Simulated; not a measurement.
# Charge state +2 of Fe_Mg in MgO (Fm-3m), part 2 of 2

Wanted: the geometry of Fe_Mg at charge +2 in MgO (Fm-3m), and the states that it brings. We take a cell of 54 host atoms with 1 Mg taken out and 1 Fe put in.

Plane-wave PAW DFT, r2SCAN; relaxation and single points of a defect supercell at fixed charge in a uniform background.

So far: Starting point; Relaxing the atoms, r2SCAN.

In doubt: on Fe and Co compounds r2SCAN can change the orbital order between nearby geometries, unless the shell is half filled (step 3), which bears on forces and vibrations.

**3. Levels and charges at this geometry**

Level of this step: plane-wave PAW DFT, r2SCAN; single point of a charged defect supercell on the structure relaxed with r2SCAN; PAW set soft_1.

Defect states can disperse in a cell of this size, so the energy is taken again at a 2×2×2 shifted mesh, on the relaxed structure. This run also reports how far each state near the gap is spread, and the spin density at the nuclei.

The sampling is now a 2×2×2 shifted mesh.

The input, qp2_M2.point/input.yaml:

```yaml
crystal:
  checkpoint: "../qp2_M2.relax.run"
  host: checkpoint
total_charge: 2
basis:
  ecutwfc: 500
  xc_grid: 2
hamiltonian:
  xc: r2scan
  pseudopotentials: { kind: paw, paw: { folder: soft_1 } }
kpoints:
  mp_grid: { grid: [2, 2, 2], shift: [0.5, 0.5, 0.5] }
magnetization:
  spin_polarized: true
  initial_magnetization: 2
  spin_locking: { lock_magnetization: hard }
scf:
  occupations: { method: fermi_dirac, width: 0.01 }
  max_iter: 100
output:
  forces: true
  eigenvalues: true
  charged_corrections:
    epsilon: 3.24
    static_epsilon: 10.37
    defect_position: [0.666667, 0.666667, 0.333333]
  eigenstates: { localisation: true }
  populations: true
  efg: {}
checkpoint:
  read: "../qp2_M2.relax.run"
  write: "../qp2_M2.point.run"
  compress: false
  write_wavefunctions: false
  write_every: 100000
```

Launch:

```
$ dft run input.yaml --threads 8 --pin off --max-ram 15073MiB --backend cpu --events-out ev --progress --plain --runs-dir out
```

Numbers of over 12 decimals in the logs are rounded to 6 here.

What it wrote:

```text
[...]
crystal.checkpoint: the structure is that of <dir>, a `relax` run, at its step 7: its result, under r2scan at a charge of 2 e; 54 atoms read, 1 with a starting moment; crystal.structure_sha256 for this input is
[...]
Crystal: 54 atoms, lattice volume = 502.776 Å³
Basis set: ecut = 500 eV, 12675 PW (Γ), exchange–correlation on 144×144×144 points (8 copies of the dense FFT grid, shifted against one another)
Bands: 273, of which v1, the nominal top of the filled ones, is band 218 counted from 1 (217 counted from 0)
Symmetry: 1 space group operations
[...]
k-points: 4 of 8 (time reversal used)
[...]
Stability of the state it starts from, as read at its close in the collinear treatment: not read, because the mixer in use, unlike msr1, does not test its closes by its own steps (another_mixer); its run was given moments
Starting moments: Σ|m| = 2 μB on 1 of 54 sites; this step starts from the density that it was given
[...]
SCF iter  18: F=-70029.561738 eV  HF=-70029.561738 eV  |F-HF|=7.50e-8  |Δ(HF+E_count)|=   5.19e-7  Δρ=1.71e-6 (↑1.04e-6 ↓1.71e-6)  dr2=8.64e-9  dr2_τ=1.96e-10  dr2_m=1.45e-9  M=2.000 μB ∫|m|=2.348 μB  ethr=2.49e-12  ⟨swp⟩=5.0  Hψ=7766  notcnv=0
SCF 1 converged in 18 iterations: F = -70029.561738 eV  dr2 = 8.64e-9
[...]
this state was not tested for a lower state beside it, because the mixer in use, unlike msr1, does not test its closes by its own steps (another_mixer; see scf.mixing.algorithm and scf.lower_state_search)
SCF converged after 18 iterations
Magnetization: 2.0000 μB (219.0000 up, 217.0000 down)
Absolute magnetization: 2.3670 μB (∫|ρ↑−ρ↓|, with the PAW one-centre terms)
[...]
Per-site moments (μB) at R_I (Å): [(-0.000232313, 0.853215), (-0.000636004, 0.861909), (3.8776861379561404e-5, 0.869004), [... 51 left out ...]
Free energy (F): -70029.561738 eV
[...]
Internal energy: -70029.561738 eV  (E = F + TS)
E sigma→0 (E₀):  -70029.561738 eV
Fermi energy:    9.078264 (↑ 8.845074, ↓ 9.078264) eV
[...]
--- Forces (eV/Å), atoms counted from 1 ---
  atom   1  Mg    -0.00867803    -0.00986924    -0.00550392
  atom   2  O      0.00823326     0.00789817    -0.00557462
  [... 25 atoms left out ...]
  atom  28  O     -0.03496932    -0.03215127    -0.00891983
  [... 3 atoms left out ...]
  atom  32  O     -0.04512314    -0.00769135    -0.04397769
  atom  33  Mg     0.00928729    -0.00237697     0.00240689
  atom  34  O      0.00255977     0.04792179     0.05061595
  [... 9 atoms left out ...]
  atom  44  O     -0.00839194    -0.04766218    -0.04989200
  atom  45  Mg     0.00059777     0.00905547     0.00206287
  atom  46  O      0.04542979     0.00807304     0.04474317
  atom  47  Mg    -0.00058907     0.01112491    -0.01200002
  [... 2 atoms left out ...]
  atom  50  O      0.03749226     0.03376294     0.00626442
  atom  51  Fe     0.00503103     0.00058606     0.00044345
  [... 3 atoms left out ...]
  max |Σ_I F_I| component: 9.22e-3 eV/Å
--- PAW observables at the nuclei: V_zz in 10²¹ V/m², potentials from the cell's mean, atoms counted from 1 ---
  [... 54 lines on atoms farther from the defect left out ...]
  atom  28  O  V_zz =    +8.603315   η = 0.2182   by run symmetry: allowed
            electrostatic potential = -623.535746 V   contact ρ = 2154.484034 e/Å³   contact ρ_s (e/Å³): all electrons +0.026589, valence +0.002728
  [... 6 lines on atoms farther from the defect left out ...]
  atom  32  O  V_zz =    +8.611668   η = 0.1355   by run symmetry: allowed
[...]
atom  33  Mg V_zz =    -0.529822   η = 0.8378   by run symmetry: allowed
[...]
atom  34  O  V_zz =    +8.496256   η = 0.0871   by run symmetry: allowed
[...]
atom  44  O  V_zz =    +8.504101   η = 0.0877   by run symmetry: allowed
[...]
atom  45  Mg V_zz =    -0.567776   η = 0.8278   by run symmetry: allowed
[...]
atom  46  O  V_zz =    +8.614306   η = 0.1352   by run symmetry: allowed
[...]
atom  47  Mg V_zz =    -0.480981   η = 0.9362   by run symmetry: allowed
[...]
atom  50  O  V_zz =    +8.597426   η = 0.2183   by run symmetry: allowed
[...]
atom  51  Fe V_zz =   +16.842592   η = 0.0871   by run symmetry: allowed
[...]
--- Charged-cell corrections in eV (Makov–Payne, q = +2.000 e, ε = 3.240 of the electrons, 10.370 with the ions) ---
[...]
E_corr1          = +3.228629  (monopole, q²α_M/2εL)
  F Makov-Payne    = n/a  (the rows are of the electrons' constant alone; dft place-levels tells what screens the charge)
[...]
--- Band table (eV; the first three rows and the last of 8) ---
[...]
[... further k-points left out ...]
--- Löwdin populations: 54 sites ---
  site symbol       q [e]    m [muB]
     0     Mg      8.4298     0.0001
     1      O      7.4097    -0.0006
  [... 25 atoms left out ...]
    27      O      7.1971    -0.0117
  [... 3 atoms left out ...]
    31      O      7.1793     0.0145
    32     Mg      8.4289     0.0006
    33      O      7.1658     0.0361
  [... 9 atoms left out ...]
    43      O      7.1653     0.0364
    44     Mg      8.4285     0.0009
    45      O      7.1793     0.0144
    46     Mg      8.4287     0.0006
  [... 2 atoms left out ...]
    49      O      7.1972    -0.0117
    50     Fe     14.5902     1.8844
  [... 3 atoms left out ...]
  spilling = 0.008044 (of n_electrons = 436.000000)
```

Wall time 3.9 min (8 threads of Arm Neoverse N1, shared host); peak memory 6.5 GiB; 30 min of CPU time.

The column dr2 measures how far the density is from self-consistency, as an energy; F and HF (Harris–Foulkes) agree once it is small.

Under r2SCAN at a 2×2×2 shifted mesh the largest force component on this structure is 0.05 eV/Å.

States next to the filling edge at the first k-point, on the run's own zero (eigenstates.tsv). The participation number counts the atoms that a state is spread over, of 54; bands count from 0.

| spin | band | energy (eV) | occupation | participation | largest share on | share |
| --- | --- | --- | --- | --- | --- | --- |
| down | 211 | 7.412 | 1.00 | 25.7 | O24 | 0.05 |
| down | 212 | 7.511 | 1.00 | 22.0 | O2 | 0.08 |
| down | 213 | 7.519 | 1.00 | 22.1 | O24 | 0.07 |
| down | 214 | 7.785 | 1.00 | 26.6 | O2 | 0.05 |
| down | 215 | 7.788 | 1.00 | 26.5 | O26 | 0.05 |
| down | 216 | 8.551 | 1.00 | 2.0 | Fe51 | 0.71 |
| down | 217 | 9.599 | 0.00 | 1.7 | Fe51 | 0.76 |
| down | 218 | 9.672 | 0.00 | 1.6 | Fe51 | 0.80 |
| down | 219 | 10.744 | 0.00 | 2.5 | Fe51 | 0.61 |
| down | 220 | 11.380 | 0.00 | 2.1 | Fe51 | 0.68 |
| down | 221 | 13.933 | 0.00 | 53.5 | Mg7 | 0.02 |
| up | 213 | 7.420 | 1.00 | 25.3 | O24 | 0.07 |
| up | 214 | 7.508 | 1.00 | 23.4 | O2 | 0.07 |
| up | 215 | 7.539 | 1.00 | 23.6 | O30 | 0.06 |
| up | 216 | 7.672 | 1.00 | 7.8 | Fe51 | 0.32 |
| up | 217 | 7.785 | 1.00 | 26.2 | O18 | 0.05 |
| up | 218 | 7.789 | 1.00 | 27.3 | O52 | 0.05 |
| up | 219 | 10.001 | 0.00 | 3.2 | Fe51 | 0.52 |
| up | 220 | 10.037 | 0.00 | 3.1 | Fe51 | 0.54 |
| up | 221 | 13.916 | 0.00 | 53.5 | Mg7 | 0.02 |
| up | 222 | 15.832 | 0.00 | 52.4 | O2 | 0.02 |
| up | 223 | 16.485 | 0.00 | 43.1 | O44 | 0.04 |

Under r2SCAN at the first k-point of a 2×2×2 shifted mesh, the highest filled state is spin down, spread over 2 of 54 atoms, and the lowest empty one, 1.05 eV above it, is spin down, spread over 2 of 54 atoms.

Löwdin populations of the atoms near the centre, and their excess over far atoms of the same element, which can also hold differences between inequivalent host sites (the log counts sites from 0):

```
atom  distance from the centre (Å)  electrons  excess
Fe51                          0.00     14.590       -
 O44                          1.92      7.165  -0.246
 O34                          1.92      7.166  -0.245
 O46                          1.94      7.179  -0.232
 O32                          1.94      7.179  -0.232
 O28                          1.96      7.197  -0.214
 O50                          1.97      7.197  -0.214
Mg47                          3.00      8.429  -0.002
```

The largest moments in the atoms' spheres: Fe51 1.76, O44 0.03, O34 0.03, O28 -0.01, O50 -0.01, O32 0.01 μB.

Isotropic hyperfine couplings from the contact spin densities (Fermi contact term with core polarisation, no dipolar part), the largest:

| atom | isotope | distance from the centre (Å) | contact spin density (e/Å³) | A (MHz) |
| --- | --- | --- | --- | --- |
| Fe51 | 57Fe | 0.00 | -1.27 | -13.6 |
| O44 | 17O | 1.92 | 0.0676 | -3.0 |
| O34 | 17O | 1.92 | 0.0672 | -3.0 |
| O32 | 17O | 1.94 | 0.0482 | -2.2 |
| O46 | 17O | 1.94 | 0.0480 | -2.2 |
| O50 | 17O | 1.97 | 0.0266 | -1.2 |
| O28 | 17O | 1.96 | 0.0266 | -1.2 |
| Mg9 | 25Mg | 3.00 | 0.0477 | -1.0 |
| Mg21 | 25Mg | 3.01 | 0.0476 | -1.0 |
| Mg49 | 25Mg | 3.00 | 0.0394 | -0.8 |

From the caveats of place-levels on the r2SCAN run of this state at a 2×2×2 shifted mesh, each cut to its opening words:

- charge +2 (2 μB): it parts from the run that its charge is read beside by 2 carriers, of which the mean alone is read, by its potential at epsilon 3.24, taken for that of held [...]
- charge +2 (2 μB): its alignment with the host at atomic sites is doubtful: the cell is too small to show whether the defect's potential has decayed: take a larger one
- charge +2 (2 μB): flagged: stability check not made

**4. What came out**

| Quantity | Value |
| --- | --- |
| charge | +2 |
| total moment | 2.00 μB, locked in the input |
| energy over the lowest state of this charge, uncorrected | 0.13 eV |
| energy gained in the first finished relaxation of this state as set up | 2.39 eV, from the randomly displaced start |
| largest displacement from the ideal sites | 0.18 Å |
| neighbours of Fe51 | O 1.92, O 1.92, O 1.94, O 1.94, O 1.96, O 1.96 Å |
| move of Fe51 off its site | 0.00 Å |
| highest filled state at the first k-point | spin down, spread over 2 of 54 atoms |
| lowest empty state at the first k-point | 1.05 eV above it, spin down, spread over 2 of 54 atoms |
| largest moment in an atom's sphere | 1.76 μB on Fe51 |
| largest contact hyperfine coupling | -13.6 MHz (57Fe, Fe51) |

**Reading.** At charge +2 the cell relaxes by 2.39 eV from its start (a figure that depends in part on that start) in its first finished relaxation; after the last one (r2SCAN) atoms stand up to 0.18 Å from the ideal sites; at the first k-point the highest filled state is spread over 2 of 54 atoms and the lowest empty one lies 1.05 eV above it. place-levels (r2SCAN) holds charge +2 at 4 μB (lowest), 2 μB (0.08 eV over the lowest) and 0 μB (1.51 eV over the lowest), and puts (+2/+1) at -0.04 eV above the valence top, with a gap of 5.68 eV. Another run of this charge, with another spin or start, lies 0.13 eV lower under r2SCAN at a 2×2×2 shifted mesh, a margin that sampling or further relaxation can turn. The energy fell by 2.393 eV from the randomly displaced start; against the sites as typed, O44 ends farthest off, by 0.18 Å, once the mean shift is taken out. What this leaves open: the images are only 8.9 Å apart; r2SCAN makes the gap too small and tends to spread out bound carriers.

[Logs are printed without paths, hosts, clocks, repeated set-up lines and the standing remarks that a program may print on its own settings, such as how far it seeks lower states.]

[Hosts, paths, dates, database ids (printed as entryN), source tags and the programs' standing remarks are cut or masked in the printed files.]

[A defect's name tells the site on which it was built; relaxed atoms can leave that site.]

[For some hosts the program warned that the k-mesh of the response run may be too coarse for force constants and the static dielectric constant; such warnings are not shown here.]
